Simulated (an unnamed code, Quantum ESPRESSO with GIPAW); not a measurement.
# 31P and 11B NMR of BPO4, calculated, part 2 of 2

Wanted: NMR shieldings and quadrupolar couplings for each site of BPO4.

Quantum ESPRESSO with GIPAW; LDA.

So far. Step 3 (GIPAW: job nmr): An axis of order three or more runs through P and B, so two principal values coincide and the skew is ±1. In this run the largest span is that of O (site symmetry 1), with principal values 128.0, 142.9 and 203.1 ppm.

The database entry behind the starting cell is an old determination (1934), so it need not match the best structure at ambient conditions.

## 4. Quadrupolar couplings

Level of this step: DFT, LDA, plane-wave PAW, default files, scalar-relativistic, field gradients (unnamed code).

11B and 17O have a quadrupole moment, which couples to the field gradient and broadens the lines. The gradient is a property of the ground-state density and needs no response; it is taken from a second code that counts the whole PAW charge. C_Q = eQV_zz/h, with Q = 0.04059 barn for 11B, -0.02558 barn for 17O.

This step: DFT, LDA, plane-wave PAW, default files (PAW set soft_2), scalar-relativistic, field gradients (unnamed code), on the same atoms.

input.yaml

```yaml
crystal:
  lattice:
    - [-2.166, 2.166, 3.32]
    - [2.166, -2.166, 3.32]
    - [2.166, 2.166, -3.32]
  atoms:
    - { symbol: P, position: [0.0, 0.0, 0.0] }
    - { symbol: O, position: [0.0117476772, 0.6134099511, 0.8792509748] }
    - { symbol: O, position: [0.8675032977, 0.9882523228, 0.6016622739] }
    - { symbol: O, position: [0.7341589762, 0.1324967023, 0.1207490252] }
    - { symbol: O, position: [0.3865900489, 0.2658410238, 0.3983377261] }
    - { symbol: B, position: [0.75, 0.25, 0.5] }
kpoints:
  mp_grid: { grid: [6, 6, 6] }
scf:
  occupations: { method: fixed }
hamiltonian:
  xc: lda
output:
  forces: false
  stress: false
  efg: { quadrupole_moments_barn: { O: -0.02558, B: 0.04059 } }
```

The run is started by

```console
$ dft run input.yaml --threads 2 --pin off --max-ram 4096MiB --backend cpu --events-out ev --progress --plain --runs-dir out
```

What it wrote:

```text
[... set-up, SCF cycles and energies left out ...]
--- PAW observables at the nuclei: V_zz in 10²¹ V/m², potentials from the cell's mean, atoms counted from 1 ---
  atom   1  P  V_zz =    -0.509508   η = 0.0000   by run symmetry: allowed
  atom   2  O  V_zz =   +11.946874   η = 0.3123   by run symmetry: allowed   C_q = -7.3894 MHz
  atom   3  O  V_zz =   +11.946874   η = 0.3123   by run symmetry: allowed   C_q = -7.3894 MHz
  atom   4  O  V_zz =   +11.946874   η = 0.3123   by run symmetry: allowed   C_q = -7.3894 MHz
  atom   5  O  V_zz =   +11.946874   η = 0.3123   by run symmetry: allowed   C_q = -7.3894 MHz
  atom   6  B  V_zz =    -0.077635   η = 0.0000   by run symmetry: allowed   C_q = -0.0762 MHz
[the lines on potentials at the nuclei are left out]
```

Wall time 2.2 s (2 threads of Arm Neoverse V2, shared host); peak memory 0.34 GiB.

The same from gipaw.x, job efg, which warns that it leaves out the neighbours' augmentation charge. V_zz in 10²¹ V/m²:

| site | unnamed code | gipaw.x | η_Q, first | η_Q, second |
| --- | --- | --- | --- | --- |
| P | -0.510 | -0.470 | 0.00 | 0.00 |
| O | 11.947 | 11.493 | 0.31 | 0.32 |
| B | -0.078 | -0.104 | 0.00 | 0.00 |

Among gradients over 0.05 the ratio is farthest from one on B, by 34 %; the first column is used below.

Among nuclei of half-integer spin the second-order effect is largest for 17O on O (spin 5/2, C_Q -7.39 MHz): at 9.4 T it moves the centre of gravity of the MAS line by -115 ppm from δ_iso, and by a quarter of that at twice the field, by δ_Q = −(3/40)(C_Q/ν0)²(1 + η²/3)[I(I+1) − 3/4]/[I²(2I−1)²] × 10⁶ ppm with ν0 = 54.3 MHz.

## 5. NMR parameters by site

Covalently bonded atoms count as neighbours within 1.18 times the sum of their radii. Otherwise a cation's neighbours lie within 1.2 times its shortest bond (1.3 for large cations, each anion's radius taken off where they differ), and an anion's are the cations that count it.

| site | atom no. | atoms in cell | surroundings | bonds (Å) | σ_iso (ppm) | C_Q (MHz) | η_Q |
| --- | --- | --- | --- | --- | --- | --- | --- |
| P | 1 | 1 | PO4, Q4(4B) | 1.529 | 296.5 | - | - |
| O | 2 | 4 | bridging B-O-P, 132° | 1.45 to 1.53 | 158.0 | -7.39 | 0.31 |
| B | 6 | 1 | BO4 | 1.454 | 88.7 | -0.08 | 0.00 |

## 6. Result

Each row names what was changed: the structure as given shows what the relaxation did; another cutoff tests the basis.

Changes of σ_iso (ppm) against the run above (LDA, cutoffs 55 and 330 Ry, mesh 6×6×6).

| run | f-sum miss | P | O | B |
| --- | --- | --- | --- | --- |
| structure as given | 0.0015 | -5.2 | -4.3 | +1.0 |
| cutoffs 45 and 330 Ry (coarse on purpose) | 0.0066 | +0.1 | -0.2 | -0.2 |

The largest move is -5.2 ppm, on P, from structure as given.

## 7. A bad input

One more run, with a slip of the kind that is easily made.

nmr.in

```
&inputgipaw
  job = 'nmr'
  prefix = 'x'
  tmp_dir = './tmp/'
  restart_mode = 'from_scratch'
  verbosity = 'low'
  q_gipaw = 0.01
  spline_ps = .true.
  conv_threshold = 0.01
  use_nmr_macroscopic_shape = .true.
  pawproj(1) = .true.
  pawproj(2) = .true.
  pawproj(3) = .true.
/
```

The run is started by

```console
$ mpirun -np 2 gipaw.x -nk 2 -in nmr.in > nmr.out
```

What it wrote:

```text
[banner, memory and clock lines left out]
[a note of our patched build left out]

     Parallelizing q-star over 1 images

     IMPORTANT: XC functional enforced from input :
     Exchange-correlation= PZ
                           (   1   1   0   0   0   0   0)
     Any further DFT definition will be discarded
     Please, verify this is what you really want

     Check: negative core charge=   -0.000004
[...]
alpha_pv=     42.1477 eV

     spline_ps is .false., expect some extrapolation errors

     q-space interpolation up to    66.00 Rydberg

     GIPAW job: nmr
     NMR macroscopic correction: yes
             0.6667          0.0000          0.0000
             0.0000          0.6667          0.0000
             0.0000          0.0000          0.6667
[...]
Computing the magnetic susceptibility     isolve=0    ethr=  0.1000E-01
     Starting from scratch
     k-point #    1 of    18      pool #  1
[...]
End of magnetic susceptibility calculation

     f-sum rule (1st term):
[...]
Atom  5  O   pos: (  0.133103  0.248900  0.186749)  para_lq sigma:        -149.87
[...]
Atom  6  B   pos: (  0.000000  0.479496  0.367481)  para_lq sigma:          -0.34
[...]
Total NMR chemical shifts in ppm: ---------------------------------------
     (adopting the Simpson convention for anisotropy and asymmetry)-----------

     Atom  1  P   pos: (  0.000000  0.000000  0.000000)  Total sigma:         374.68
[...]
P       1    anisotropy:     16.83    eta:    0.0000
[...]
Atom  2  O   pos: (  0.710092  0.133103 -0.186749)  Total sigma:         157.40
[...]
O       2    anisotropy:    246.59    eta:    0.2212
[...]
Atom  3  O   pos: (  0.346393  0.230596  0.921710)  Total sigma:         157.40
[...]
Atom  4  O   pos: ( -0.230596  0.346393  0.548212)  Total sigma:         157.40
[...]
Atom  5  O   pos: (  0.133103  0.248900  0.186749)  Total sigma:         157.40
[...]
Atom  6  B   pos: (  0.000000  0.479496  0.367481)  Total sigma:          96.27
[...]
B       6    anisotropy:     -0.65    eta:    0.0000
[...]
```

The run ends without an error, but the fault (a loose response threshold) moves σ_iso of P by +69.7 ppm (both without the shape term); the f-sum rule is missed by 0.24 electrons. Its numbers are not to be used. The first-order states are not solved.

## 8. Results

- 31P shielding without shape term: 296.5 ppm
- 11B shielding without shape term: 88.7 ppm
- 11B size of C_Q: 0.08 MHz
- 17O shielding without shape term: 158.0 ppm
- 17O size of C_Q: 7.39 MHz

What this shows: 31P has one site (PO4, Q4(4B)), with isotropic shielding 296.5 ppm (shape term left out). A shift needs a reference, δ = σ_ref − σ, fixed on measured compounds; for 31P of this kind at this level too few were at hand, or they scattered too widely about a line, so none is given. A finer mesh and a higher cutoff were not carried through on these files. The run with cutoffs 45 and 330 Ry is off by 0.074 ppm on P, and by 0.17 ppm at most. In PBE checks against another PAW code, field gradients made this way came out 2 to 6 % larger on O (three silicas and corundum) and 10 % smaller on Al (corundum alone). This build of gipaw.x prints that it is not audited and that its numbers are no references by themselves. It also reports spline_ps as false although the input sets it; why was not traced.

[Banner, clock, file and message-heading lines were taken out of the pw.x and gipaw.x logs.]

[Logs are printed without paths, hosts, clocks, repeated set-up lines and the standing remarks that a program may print on its own settings, such as how far it seeks lower states.]

[Hosts, paths, dates, database ids (printed as entryN), source tags and the programs' standing remarks are cut or masked in the printed files.]

[Where no reference line passes its bar on scatter, no shift is given, so a measured shift of this compound may stand uncompared.]

[This study's Quantum ESPRESSO runs used a patched development version (8.0dev).]
